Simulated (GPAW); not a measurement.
# In2Ni3S2: which magnetic order is lowest

A self-consistent run ends on one state, which hangs on the start. Several orders of In2Ni3S2 are started in GPAW and their energies compared.

Method: PBE; plane waves with GPAW's PAW setups, scalar-relativistic, in GPAW 26.7.0.

Most raw output is cut from this account.

## Step 1: The structure

It takes space group R-3m (No. 166, trigonal). The conventional cell has a = 5.378 Å, b = 5.378 Å, c = 13.482 Å, α = 90.00°, β = 90.00°, γ = 120.00°. Nearest to In lie 6 Ni at 2.69 Å and 2 S at 3.01 Å. Nearest to In lie 6 Ni at 2.73 Å and 6 S at 3.20 Å. Nearest to Ni lie 2 S at 2.15 Å. Nearest to S lie 3 Ni at 2.15 Å and 4 In at 3.01 to 3.20 Å. Farther neighbours and most contacts between anions are not listed.

Coordinates:

```cif
data_structure
_symmetry_space_group_name_H-M 'P 1'
_symmetry_Int_Tables_number 1
_cell_length_a 5.4623
_cell_length_b 5.4623
_cell_length_c 5.4623
_cell_angle_alpha 58.978
_cell_angle_beta 58.978
_cell_angle_gamma 58.978
_cell_volume 112.55
loop_
_atom_site_label
_atom_site_type_symbol
_atom_site_fract_x
_atom_site_fract_y
_atom_site_fract_z
_atom_site_occupancy
In1 In 0.50000 0.50000 0.50000 1
In2 In 0.00000 0.00000 0.00000 1
Ni3 Ni 0.50000 0.00000 0.00000 1
Ni4 Ni 0.00000 0.50000 0.00000 1
Ni5 Ni 0.00000 0.00000 0.50000 1
S6 S 0.72308 0.72308 0.72308 1
S7 S 0.27692 0.27692 0.27692 1
```

The cell comes from a database of computed structures and need not be the stable phase.

## Step 2: Run 1 (ferro +++)

Parallel moments need no larger cell; this start tests for a ferromagnetic state only.

order1.py

```python
import json
import numpy as np
from ase import Atoms
from ase.parallel import paropen, parprint
from gpaw import GPAW

atoms = Atoms(['In', 'In', 'Ni', 'Ni', 'Ni', 'S', 'S'],
    cell=[[2.68884219, 1.55240376, 4.49403451],
         [-2.68884219, 1.55240376, 4.49403451],
         [0.0, -3.10480753, 4.49403451]],
    scaled_positions=[[0.5, 0.5, 0.5],
         [0.0, 0.0, 0.0],
         [0.5, 0.0, 0.0],
         [0.0, 0.5, 0.0],
         [0.0, 0.0, 0.5],
         [0.72308081, 0.72308081, 0.72308081],
         [0.27691919, 0.27691919, 0.27691919]],
    pbc=True,
    magmoms=[0.0, 0.0, 1.0, 1.0, 1.0, 0.0, 0.0])
atoms.calc = GPAW(mode={'name': 'pw', 'ecut': 550},
    xc='PBE',
    kpts={'size': (8, 8, 8), 'gamma': True},
    occupations={'name': 'fermi-dirac', 'width': 0.05},
    convergence={'density': 1e-05, 'energy': 1e-05},
    maxiter=200,
    symmetry={'tolerance': 1e-4},
    txt='order1.txt')
e = atoms.get_potential_energy(force_consistent=True)
res = {'free_energy': e, 'energy_sigma0': atoms.get_potential_energy(), 'fermi_energy': atoms.calc.get_fermi_level()}
res['moments'] = atoms.get_magnetic_moments().tolist()
res['total'] = atoms.get_magnetic_moment()
parprint('site moments (muB):', np.round(res['moments'], 3))
parprint(f"total moment: {res['total']:.3f} muB")
parprint(f'free energy: {e:.6f} eV')
atoms.calc.write('order1.gpw')
with paropen('results.json', 'w') as f:
    json.dump(res, f)
```

Started as:

```bash
OMP_NUM_THREADS=1 mpirun -n 4 gpaw python order1.py > order1.log
```

Run time: 3.4 min. Hardware: 4 MPI ranks of Arm Neoverse V1, shared host; peak memory 1.4 GiB; 14 min of CPU time.

The spin moment in the augmentation sphere vanishes on all atoms.

Numbers from this step:

```
final state : non-magnetic
```

After 15 cycles the seed has died away: no moment is left.

## Step 3: Run 2 (antiferro q=(0,0,1/2) +-+-+-)

Reversing part of the moments tests the sign of the couplings between them.

The cell is doubled to 14 atoms to hold this order. Its mesh is chosen so that both cells sample the same points.

order2.py

```python
import json
import numpy as np
from ase import Atoms
from ase.parallel import paropen, parprint
from gpaw import GPAW

atoms = Atoms(['In', 'In', 'In', 'In', 'Ni', 'Ni', 'Ni', 'Ni', 'Ni', 'Ni', 'S', 'S', 'S', 'S'],
    cell=[[2.68884219, 1.55240376, 4.49403451],
         [-2.68884219, 1.55240376, 4.49403451],
         [0.0, -6.20961506, 8.98806903]],
    scaled_positions=[[0.5, 0.5, 0.25],
         [0.5, 0.5, 0.75],
         [0.0, 0.0, 0.0],
         [0.0, 0.0, 0.5],
         [0.5, 0.0, 0.0],
         [0.5, 0.0, 0.5],
         [0.0, 0.5, 0.0],
         [0.0, 0.5, 0.5],
         [0.0, 0.0, 0.25],
         [0.0, 0.0, 0.75],
         [0.72308081, 0.72308081, 0.3615404],
         [0.72308081, 0.72308081, 0.8615404],
         [0.27691919, 0.27691919, 0.1384596],
         [0.27691919, 0.27691919, 0.6384596]],
    pbc=True,
    magmoms=[0.0, 0.0, 0.0, 0.0, 1.0, -1.0, 1.0, -1.0, 1.0, -1.0, 0.0, 0.0, 0.0, 0.0])
atoms.calc = GPAW(mode={'name': 'pw', 'ecut': 550},
    xc='PBE',
    kpts={'size': (8, 8, 4), 'gamma': True},
    occupations={'name': 'fermi-dirac', 'width': 0.05},
    convergence={'density': 1e-05, 'energy': 1e-05},
    maxiter=200,
    symmetry={'tolerance': 1e-4},
    txt='order2.txt')
e = atoms.get_potential_energy(force_consistent=True)
res = {'free_energy': e, 'energy_sigma0': atoms.get_potential_energy(), 'fermi_energy': atoms.calc.get_fermi_level()}
res['moments'] = atoms.get_magnetic_moments().tolist()
res['total'] = atoms.get_magnetic_moment()
parprint('site moments (muB):', np.round(res['moments'], 3))
parprint(f"total moment: {res['total']:.3f} muB")
parprint(f'free energy: {e:.6f} eV')
atoms.calc.write('order2.gpw')
with paropen('results.json', 'w') as f:
    json.dump(res, f)
```

Started as:

```bash
OMP_NUM_THREADS=1 mpirun -n 4 gpaw python order2.py > order2.log
```

Elapsed: 22 min, on 4 MPI ranks; peak memory 3.3 GiB; 87 min of CPU time.

The spin moment in the augmentation sphere vanishes on all atoms.

Read from the output:

```
final state : non-magnetic
```

It ends in the same state without moments as the first start; the 6.7e-4 meV between them is numerical noise.

## Step 4: Start 3: no spin polarisation

A run without seeds gives the energy of the state without moments.

nospin.py

```python
import json
import numpy as np
from ase import Atoms
from ase.parallel import paropen, parprint
from gpaw import GPAW

atoms = Atoms(['In', 'In', 'Ni', 'Ni', 'Ni', 'S', 'S'],
    cell=[[2.68884219, 1.55240376, 4.49403451],
         [-2.68884219, 1.55240376, 4.49403451],
         [0.0, -3.10480753, 4.49403451]],
    scaled_positions=[[0.5, 0.5, 0.5],
         [0.0, 0.0, 0.0],
         [0.5, 0.0, 0.0],
         [0.0, 0.5, 0.0],
         [0.0, 0.0, 0.5],
         [0.72308081, 0.72308081, 0.72308081],
         [0.27691919, 0.27691919, 0.27691919]],
    pbc=True)
atoms.calc = GPAW(mode={'name': 'pw', 'ecut': 550},
    xc='PBE',
    kpts={'size': (8, 8, 8), 'gamma': True},
    occupations={'name': 'fermi-dirac', 'width': 0.05},
    convergence={'density': 1e-05, 'energy': 1e-05},
    maxiter=200,
    symmetry={'tolerance': 1e-4},
    txt='nospin.txt')
e = atoms.get_potential_energy(force_consistent=True)
res = {'free_energy': e, 'energy_sigma0': atoms.get_potential_energy(), 'fermi_energy': atoms.calc.get_fermi_level()}
parprint(f'free energy: {e:.6f} eV')
atoms.calc.write('nospin.gpw')
with paropen('results.json', 'w') as f:
    json.dump(res, f)
```

Started as:

```bash
OMP_NUM_THREADS=1 mpirun -n 4 gpaw python nospin.py > nospin.log
```

The job ended after 88 s (4 MPI ranks; peak memory 1.1 GiB).

This step gave:

| Quantity | Value |
| --- | --- |
| final state | non-magnetic (no spin polarisation) |

It ends in the same state without moments as the first start; the 9.9e-7 meV between them is numerical noise.

## Step 5: Ranking

These are free energies at a smearing of 0.05 eV, so its entropy term is in the differences. They are divided by the number of seeded atoms, so that cells of unlike size compare. Wavevectors q in the names are fractions of the reciprocal vectors of the first run's cell.

Orders:

| start | final state | typed order kept | energy over the lowest (meV a seeded atom) | largest site moment (μB) | net moment (μB a primitive cell) | mesh matched | CPU time (s) |
| --- | --- | --- | --- | --- | --- | --- | --- |
| ferro +++ | non-magnetic | no | 0 | 0 | 0 | yes | 818.1 |
| antiferro q=(0,0,1/2) +-+-+- | non-magnetic | no | 6.68e-4 | 0 | 0 | yes | 5242 |
| no spin polarisation | non-magnetic | - | 0 | 0 | 0 | yes | 352.8 |

## Step 6: Outcome

```json
{
 "lowest state found": "non-magnetic (typed ferro +++)",
 "largest site moment": "0 μB"
}
```

What this shows: The lowest state carries no moment above 0.15 μB, and no start kept one. This is the lowest of 3 finished starts, no proof of the ground state.

[Logs and program files are shortened in this print: banners, set-up blocks, solver, clock and traceback lines can be left out without a mark of their own.]

[Logs are printed without paths, hosts, clocks, repeated set-up lines and the standing remarks that a program may print on its own settings, such as how far it seeks lower states.]

[Hosts, paths, dates, database ids (printed as entryN), source tags and the programs' standing remarks are cut or masked in the printed files.]

[Where a cell is said to come from a database of computed structures, the database is the Materials Project.]
